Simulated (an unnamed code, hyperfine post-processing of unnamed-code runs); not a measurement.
# Cu (Copper): the spin part of the Knight shift

Wanted: spin susceptibility and spin part of the Knight shift of Cu (Copper), from the response to a Zeeman field.

**The experiment.** The 63Cu shift is 2380 ppm, in “Spin and orbital magnetic response in metals: susceptibility and NMR shifts” (2007; arXiv:0707.1531), quoting earlier work.

Program: the unnamed code. Level of theory: DFT, PBE, plane-wave PAW, default files (PAW set soft_2), collinear spin, scalar-relativistic. Results are calculated unless marked as measured.

This is a report of a sequence of runs, with most program output left out.

**1. Set-up**

The structure is cubic, space group Fm-3m (No. 225). The conventional cell has a = 3.615 Å, b = 3.615 Å, c = 3.615 Å, α = 90.00°, β = 90.00°, γ = 90.00°. Nearest to Cu lie 12 Cu at 2.56 Å.

The cell is an entry of the Crystallography Open Database.

**2. The crystal in a Zeeman field**

A field acting on the spins alone polarises the electrons at the Fermi level, and through exchange the cores. The spin density that this leaves at a nucleus gives the contact field (2μ₀/3) μB ρ_s, and its ratio to B is the isotropic contact shift K; the spin-dipolar anisotropy is not included. The field, 300 T, is far above laboratory fields so that the moment stands clear of numerical noise; it splits the spins by 35 meV, against a smearing of 100 meV. The net moment comes from states near the Fermi level, so the mesh must be dense.

Input file input.yaml:

```yaml
crystal:
  lattice:
    - [0.0, 1.8075, 1.8075]
    - [1.8075, 0.0, 1.8075]
    - [1.8075, 1.8075, 0.0]
  atoms:
    - { symbol: Cu, position: [0.0, 0.0, 0.0] }
kpoints:
  mp_grid: { grid: [31, 31, 31] }
scf:
  lower_state_search: "off"
  occupations: { method: fermi_dirac, width: 0.1 }
  convergence: { dr2_threshold: 1.0e-10 }
hamiltonian:
  xc: pbe
output:
  efg: { contact_densities: true, quadrupole_moments_barn: { Cu: -0.22 } }
  forces: true
  dos: { de: 0.02 }
  write_density: true
  write_potential: true
  elf: true
  volumetric_format: npy
magnetization:
  spin_polarized: true
  magnetic_field: 300
```

The run is started by

```sh
dft run input.yaml --threads 2 --pin off --max-ram 4096MiB --backend cpu --events-out ev --progress --plain --runs-dir out
```

Wall time 34 s (2 threads of Arm Neoverse N1, shared host); peak memory 0.53 GiB; 65 s of CPU time.

The moment is 0.00627 μB a cell, a spin susceptibility of 11.7 × 10⁻⁶ emu per mole of atoms. With 7.769 T for 1 e/Å³:

```tsv
site	nucleus	contact shift (ppm)	from valence states	rest (mostly cores)
Cu	63Cu	1620	1850	-225
```

The split depends on the files: semicore shells that they treat as valence count in the first part.

Spin density in the ac plane of the conventional cell at fractional y = 0.000, with atoms of Cu within 0.2 Å of it.

Ten even steps from '_' (0.03 × 1e-2 e/Å³) to '@' (1.17 × 1e-2 e/Å³), each cell a mean:
```
**--____________________..==
..__________________________
____________________________
____________________________
____________....____________
__________..==##--__________
__________..**@@==__________
____________::--..__________
____________________________
____________________________
____________________________
--..______________________::
@@==____________________..**
```
Columns run along a (3.6 Å), rows up along c (3.6 Å), edges of the conventional cell, whose origin can differ from the input's. Atoms in or near the plane, at fractional coordinates: Cu at (0.00, 0.00), Cu at (0.50, 0.50).

**3. Is the response linear?**

The shift is a ratio that holds only while the moment grows in step with the field, so the field is doubled.

input.yaml: that of step 2 with these lines changed.

```diff
@@ -18,9 +18,4 @@
   forces: true
-  dos: { de: 0.02 }
-  write_density: true
-  write_potential: true
-  elf: true
-  volumetric_format: npy
 magnetization:
   spin_polarized: true
-  magnetic_field: 300
+  magnetic_field: 600
```

Wall time 28 s (2 threads); peak memory 0.51 GiB; 54 s of CPU time.

The moment goes from 0.00627 to 0.0125 μB, a factor of 2.00, and the shift of Cu from 1620 to 1620 ppm. The response is linear on all sites, to 3 % of the larger of shift and valence part or 3 ppm; the largest move is -3 ppm, on Cu.

**4. How settled the numbers are**

Each row names what differs in the settings from the first run, the PAW files staying the same unless named (PBE, default files (PAW set soft_2), mesh 31×31×31, fermi dirac smearing of 0.1 eV, cutoff 420 eV, 300 T). Shifts in ppm; times on 2 threads of Arm Neoverse N1, shared host.

```tsv
run	time	χ_s (10⁻⁶ emu/mol)	Cu
first run	34 s	11.7	1620
fermi dirac 0.15 eV	30 s	11.3	1540
mesh 38×38×38	53 s	11.2	1540
fermi dirac 0.05 eV	29 s	13.0	1850
PBEsol	28 s	11.7	1620
2000 T	22 s	11.5	1590
```

**5. Against experiment**

```tsv
nucleus	measured total shift (ppm)	calculated spin part (ppm)
63Cu	2380	1620
```

**6. Summary of results**

| Quantity | Value |
| --- | --- |
| 63Cu contact shift | 1620 ppm |
| spin susceptibility | 11.7 × 10⁻⁶ emu per mole of atoms |

What this shows: The spin part of the Knight shift is 1620 ppm on Cu in the first run. Against the measured 2380 ppm the spin part stands at 68 %, a figure no surer than the sampling error below. Widening the smearing to 0.15 eV changes the shift of Cu by -5 %. The finer mesh 38×38×38 changes the shift of Cu by -5 %; at least one site moves by over 5 %, so the first run is not converged in the mesh. Narrowing the smearing to 0.05 eV on the same mesh changes the shift of Cu by +14 %; a narrower smearing also needs a finer mesh, so this mixes a real change with noise. Another functional changes the shift of Cu by +0.1 % (PBEsol). Over the rows of this table on the first cell the shift spans 1540 to 1850 ppm on Cu. 1 further run of this session (failed, refused or on trial settings) is not shown. The orbital shift is left out; on d- and f-block metals such as Cu it can be large.

[Logs are printed without paths, hosts, clocks, repeated set-up lines and the standing remarks that a program may print on its own settings, such as how far it seeks lower states.]

[Hosts, paths, dates, database ids (printed as entryN), source tags and the programs' standing remarks are cut or masked in the printed files.]
